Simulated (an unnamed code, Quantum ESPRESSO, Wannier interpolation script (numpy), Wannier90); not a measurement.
# ZnAu: spin Hall conductivity from Wannier functions, part 2 of 2

Aim: the intrinsic spin Hall conductivity of ZnAu and its change with filling.

Quantum ESPRESSO and Wannier90; PBE, plane waves, spinors with spin–orbit coupling; Wannier interpolation.

So far. Step 2 (SCF on spinors): The run, held to time reversal, converged; its Fermi energy lies at 19.09 eV on this program's zero.

## 7. Check of the interpolation

Level of this step: PBE plane-wave DFT on spinors with spin-orbit coupling, PseudoDojo norm-conserving fully relativistic potentials; Wannier interpolation (Wannier90).

Before any sum the model is held against the path.

w.win reads:

```
(the same file with)
geninterp = true
```

The run is started by

```bash
$ OMP_NUM_THREADS=1 postw90.x w > geninterp.out
```

Log:

```text
[excerpt: banners, tables of k-points and intermediate centres left out]
                                    SYSTEM
                                    ------
                              Lattice Vectors (Ang)
                    a_1     3.147000   0.000000   0.000000
                    a_2     0.000000   3.147000   0.000000
                    a_3     0.000000   0.000000   3.147000
                   Unit Cell Volume:      31.16666  (Ang^3)
                        Reciprocal-Space Vectors (Ang^-1)
                    b_1     1.996563   0.000000   0.000000
                    b_2     0.000000   1.996563   0.000000
                    b_3     0.000000   0.000000   1.996563
 *----------------------------------------------------------------------------*
 |   Site       Fractional Coordinate          Cartesian Coordinate (Ang)     |
 +----------------------------------------------------------------------------+
 | zn   1   0.50000   0.50000   0.50000   |    1.57350   1.57350   1.57350    |
 | au   1   0.00000   0.00000   0.00000   |    0.00000   0.00000   0.00000    |
 *----------------------------------------------------------------------------*
 *-------------------------------- POSTW90 -----------------------------------*
 |  Number of Wannier Functions               :                36             |
 |  Number of electrons per state             :                 1             |
 |  Scissor shift applied to conduction bands :             0.000             |
 |  Number of valence bands                   :       not defined             |
 |  Fermi energy (eV)                         :             0.000             |
 |  Output verbosity (1=low, 5=high)          :                 1             |
 |  Timing Level (1=low, 5=high)              :                 1             |
[... cut ...]
 |  Global interpolation k-points defined     :                 F             |
 *----------------------------------------------------------------------------*
 *----------------------------------------------------------------------------*
 *------------------------Generic Band Interpolation--------------------------*
 |  Compute Properties at given k-points      :                 T             |
 |  Calculate band gradients                  :                 F             |
 |  Write data into a single file             :                 T             |
 *----------------------------------------------------------------------------*
 *---------------------------------- K-MESH ----------------------------------*
 +----------------------------------------------------------------------------+
 |                    Distance to Nearest-Neighbour Shells                    |
 |                    ------------------------------------                    |
 |          Shell             Distance (Ang^-1)          Multiplicity         |
 |          -----             -----------------          ------------         |
 +----------------------------------------------------------------------------+
 | The b-vectors are chosen automatically                                     |
 | The following shells are used:                       1                     |
 +----------------------------------------------------------------------------+
 |                        Shell   # Nearest-Neighbours                        |
 |                        -----   --------------------                        |
 |                          1               6                                 |
 +----------------------------------------------------------------------------+
 | Completeness relation is fully satisfied [Eq. (B1), PRB 56, 12847 (1997)]  |
 +----------------------------------------------------------------------------+
 |                  b_k Vectors (Ang^-1) and Weights (Ang^2)                  |
 |                  ----------------------------------------                  |
 |            No.         b_k(x)      b_k(y)      b_k(z)        w_b           |
 |            ---        --------------------------------     --------        |
 +----------------------------------------------------------------------------+
 |                           b_k Directions (Ang^-1)                          |
 |                           -----------------------                          |
 |            No.           x           y           z                         |
 |            ---        --------------------------------                     |
 +----------------------------------------------------------------------------+
 Reading restart information from file w.chk :
 written on   at 20:41:16 ... done
 *---------------------------------------------------------------------------*
 |                      Generic Band Interpolation routines                  |
 *---------------------------------------------------------------------------*
 |                                All done.                                  |
 *---------------------------------------------------------------------------*
 *===========================================================================*
 *===========================================================================*
 All done: postw90 exiting
```

The job ended (1 MPI rank of Arm Neoverse V2, shared host).

Wannier model against the run's bands. Electronic bands along the path, in eV, zero at the Fermi level; # counts the bands kept:

```
  point     #9    #10    #11    #12    #13    #14    #15    #16
      Γ  -3.16  -3.16   4.86   4.86   6.17   6.17   6.17   6.17
halfway  -3.54  -3.54   0.42   0.42   7.57   7.57   8.53   8.53
      X  -3.71  -3.71  -2.30  -2.30  12.16  12.16  12.55  12.55
halfway  -3.37  -3.37  -2.21  -2.21   5.72   5.72   6.24   6.24
      M  -2.44  -2.44  -1.80  -1.80   0.80   0.80   2.50   2.50
halfway  -3.74  -3.74   1.53   1.53   2.14   2.14   9.50   9.50
      Γ  -3.16  -3.16   4.86   4.86   6.17   6.17   6.17   6.17
halfway  -3.89  -3.89   2.69   2.69   3.67   3.67   3.96   3.96
      R   1.33   1.33   2.50   2.50   3.51   3.51   4.17   4.17
halfway  -1.76  -1.76  -1.47  -1.47   4.81   4.81   6.26   6.26
      X  -3.71  -3.71  -2.30  -2.30  12.16  12.16  12.55  12.55
```

The same for DFT:

```
point     #9    #10    #11    #12   #13   #14    #15    #16
    Γ  -3.16  -3.16   4.06   4.06  5.25  5.25   5.25   5.25
    X  -3.71  -3.71  -2.30  -2.30  9.96  9.96  10.31  10.31
    M  -2.44  -2.44  -1.80  -1.80  0.80  0.80   2.50   2.50
    Γ  -3.16  -3.16   4.06   4.06  5.25  5.25   5.25   5.25
    R   1.33   1.33   2.50   2.50  3.51  3.51   4.16   4.16
    X  -3.71  -3.71  -2.30  -2.30  9.96  9.96  10.31  10.31
```

This step gave:

| Item | Value |
| --- | --- |
| miss along the path near the Fermi energy, r.m.s. | 0.1319 eV |
| miss along the path near the Fermi energy, largest | 0.3376 eV |

## 8. Berry-phase sums

The spin Berry curvature peaks sharply where spin–orbit coupling splits states near the Fermi energy, so the sum is repeated on finer meshes, and a temperature smooths the occupation step.

A script takes Wannier90's subspace and gauge as they are, with no iterations of its own, and reads the exact spin matrices. Pairs of states closer than 0.02 eV are damped in the spin and orbital sums (the key broadening serves the optics alone). Meshes are rounded to multiples of the Wannier mesh, and the results are averaged over the point group, which imposes its zeros and equalities. The key l_leaves_out drops the listed p shells from the orbital operator. 

berry.in reads:

```
seed = w
model = wannier90
reduce_mesh = true
fermi_energy = 19.09419
temperature = 100
threads = 2
electrons = 23
meshes = 24 24 24  52 52 52  80 80 80
outer_window = 8.19 57.56
frozen_window = 8.19 22.09
l_leaves_out = 2 5  # p shells of the metals
broadening = 0.1
```

The run is started by

```bash
$ python berry.py berry.in
```

Log:

```text
Wannier interpolation of Berry-phase quantities

 bands 74, functions 36, k-points 64 (4 4 4), neighbours 6
 states in the outer window: 64 to 72; frozen: 22 to 28
 subspace: Omega_I = 22.8468 A^2 [...]; least singular value of the projections 2.26e-01; [...]; share on the trial orbitals 0.9682
 total spread 41.0912 A^2
   n      centre (A)                     spread (A^2)
   1    1.5735    1.5735    1.5735     1.6229
   2    1.5735    1.5735    1.5735     1.6229
   3    1.5735    1.5735    1.5735     1.5391
   4    1.5735    1.5735    1.5735     1.5391
   5    1.5735    1.5735    1.5735     1.5391
   6    1.5735    1.5735    1.5735     1.5391
[...]
sums are averaged over 96 operations of the point group (48 with time reversal)
 Fermi level of the model for 23 electrons at 100 K: 18.9708 eV (-123 meV from the typed one)
 model ready after 4 s

 anomalous Hall conductivity at the Fermi level (S/cm)
   mesh            T = 0: yz          zx          xy    |  T: yz          zx          xy       seconds   points summed
   24   24   24          0.0         0.0         0.0  |         0.0         0.0         0.0      15.4     13824
   52   52   52          0.0         0.0         0.0  |         0.0         0.0         0.0       6.0      5376
   80   80   80          0.0         0.0         0.0  |         0.0         0.0         0.0      20.3     18304
 mesh 24 24 24: spin Hall z:xy x:yz y:zx     262.7     262.7     262.7; orbital     446.0     446.0     446.0; Nernst   0.000   0.000   0.000
 mesh 52 52 52: spin Hall z:xy x:yz y:zx     276.0     276.0     276.0; orbital     443.8     443.8     443.8; Nernst   0.000   0.000   0.000
 mesh 80 80 80: spin Hall z:xy x:yz y:zx     277.5     277.5     277.5; orbital     444.3     444.3     444.3; Nernst   0.000   0.000   0.000
 largest part removed by the averaging on the shifted mesh 24 24 24 (noise of model and mesh): ahc 0, shc 4, ohc 3

 at the Fermi level, T = 100 K: states below 23.001, density of states 0.489 /eV a cell
[...]
plasma energies xx yy zz (eV):    9.171    9.171    9.171
[...]
spin Hall conductivity ((hbar/e) S/cm); rows current, columns field
   x         0.0        0.0        0.0
             0.0        0.0      277.5
             0.0     -277.5        0.0
   y         0.0        0.0     -277.5
             0.0        0.0        0.0
           277.5        0.0        0.0
   z         0.0      277.5        0.0
          -277.5        0.0        0.0
             0.0        0.0        0.0
 orbital (atom-centred) Hall conductivity ((hbar/e) S/cm); rows current, columns field
   x         0.0        0.0        0.0
             0.0        0.0      444.3
             0.0     -444.3        0.0
   y         0.0        0.0     -444.3
             0.0        0.0        0.0
           444.3        0.0        0.0
   z         0.0      444.3        0.0
          -444.3        0.0        0.0
             0.0        0.0        0.0
[...]
done after 46 s
```

It took 47 s on 2 threads; peak memory 0.35 GiB.

The model misses the run's bands near the Fermi energy by more than 50 meV r.m.s. or 400 meV, so its sums are not taken as properties.

This step gave:

```
least singular value of the projections            : 0.2255
miss along the path near the Fermi energy, r.m.s.  : 0.1319 eV
miss along the path near the Fermi energy, largest : 0.3376 eV
```

## 9. Spin Hall conductivity by postw90

postw90 gives one component by its own formula, as a check of size and sign.

w.win reads:

```
(the same file with)
berry = true
berry_task = shc
shc_method = qiao
berry_kmesh = 12 12 12
shc_alpha = 1
shc_beta = 2
shc_gamma = 3
kubo_adpt_smr = false
kubo_smr_fixed_en_width = 0.1
fermi_energy_min = 18.0942
fermi_energy_max = 20.0942
fermi_energy_step = 0.1
```

The run is started by

```bash
$ OMP_NUM_THREADS=1 mpirun -n 2 postw90.x w > shc.out
```

Log:

```text
[excerpt: banners, tables of k-points and intermediate centres left out]
                                    SYSTEM
                                    ------
                              Lattice Vectors (Ang)
                    a_1     3.147000   0.000000   0.000000
                    a_2     0.000000   3.147000   0.000000
                    a_3     0.000000   0.000000   3.147000
                   Unit Cell Volume:      31.16666  (Ang^3)
                        Reciprocal-Space Vectors (Ang^-1)
                    b_1     1.996563   0.000000   0.000000
                    b_2     0.000000   1.996563   0.000000
                    b_3     0.000000   0.000000   1.996563
 *----------------------------------------------------------------------------*
 |   Site       Fractional Coordinate          Cartesian Coordinate (Ang)     |
 +----------------------------------------------------------------------------+
 | zn   1   0.50000   0.50000   0.50000   |    1.57350   1.57350   1.57350    |
 | au   1   0.00000   0.00000   0.00000   |    0.00000   0.00000   0.00000    |
 *----------------------------------------------------------------------------*
 *-------------------------------- POSTW90 -----------------------------------*
 |  Number of Wannier Functions               :                36             |
 |  Number of electrons per state             :                 1             |
 |  Scissor shift applied to conduction bands :             0.000             |
 |  Number of valence bands                   :       not defined             |
 |  Fermi energy     :      21 steps from   18.094 to   20.094 eV             |
 |  Output verbosity (1=low, 5=high)          :                 1             |
 |  Timing Level (1=low, 5=high)              :                 1             |
[... cut ...]
 +----------------------------------------------------------------------------+
 | Completeness relation is fully satisfied [Eq. (B1), PRB 56, 12847 (1997)]  |
 +----------------------------------------------------------------------------+
 |                  b_k Vectors (Ang^-1) and Weights (Ang^2)                  |
 |                  ----------------------------------------                  |
 |            No.         b_k(x)      b_k(y)      b_k(z)        w_b           |
 |            ---        --------------------------------     --------        |
 +----------------------------------------------------------------------------+
 |                           b_k Directions (Ang^-1)                          |
 |                           -----------------------                          |
 |            No.           x           y           z                         |
 |            ---        --------------------------------                     |
 +----------------------------------------------------------------------------+
 Reading restart information from file w.chk :
 written on   at 20:41:16 ... done
 Reading overlaps from w.mmn in get_AA_R
 Reading spin matrices from w.spn in get_SS_R : Created
 Reading spin matrices from w.spn in get_SHC_R : Created
 Reading overlaps from w.mmn in get_SHC_R
 Properties calculated in module  b e r r y
   * Spin Hall Conductivity
     Qiao's SHC (Phys.Rev.B 98.214402)
     Fermi energy scan
 Calculation started
 Interpolation grid: 12 12 12
 Using fixed smearing
       fixed smearing width    0.100 eV
 Output data files related to Spin Hall conductivity:
   * w-shc-fermiscan.dat
 All done: postw90 exiting
```

T = 0 K, mesh [12, 12, 12]. Spin Hall conductivity, z:xy against shift of the Fermi energy, zero at the Fermi energy typed for the model:

```
shift of the Fermi energy (eV)  spin Hall conductivity, z:xy ((hbar/e) S/cm)
                        -1.000                                           672
                        -0.900                                           658
                        -0.800                                           421
                        -0.700                                           193
                        -0.600                                           390
                        -0.500                                           386
                        -0.400                                           380
                        -0.300                                           373
                        -0.200                                           336
                        -0.100                                           329
                         0.000                                           395
                         0.100                                           186
                         0.200                                           180
                         0.300                                           179
                         0.400                                           179
                         0.500                                           175
                         0.600                                           172
                         0.700                                           169
                         0.800                                          -399
                         0.900                                          -459
                         1.000                                          -466
```

The scan is centred on the Fermi energy typed for the model. At zero temperature and on this coarse mesh it is a rough check.

## 10. What came out

```json
{"Hall conductivities": "none obtained"}
```

In words: No Hall value is taken from this chain: the model missed its limits, as told above.

[Logs and program files are shortened in this print: banners, set-up blocks, solver, clock and traceback lines can be left out without a mark of their own.]

[Logs are printed without paths, hosts, clocks, repeated set-up lines and the standing remarks that a program may print on its own settings, such as how far it seeks lower states.]

[Hosts, paths, dates, database ids (printed as entryN), source tags and the programs' standing remarks are cut or masked in the printed files.]

[Where a cell is said to come from a database of computed structures, the database is the Materials Project.]

[Lattice constants of own cells that a recipe calls measured were typed without a cited source.]

[This study's Quantum ESPRESSO runs used version 7.5.]
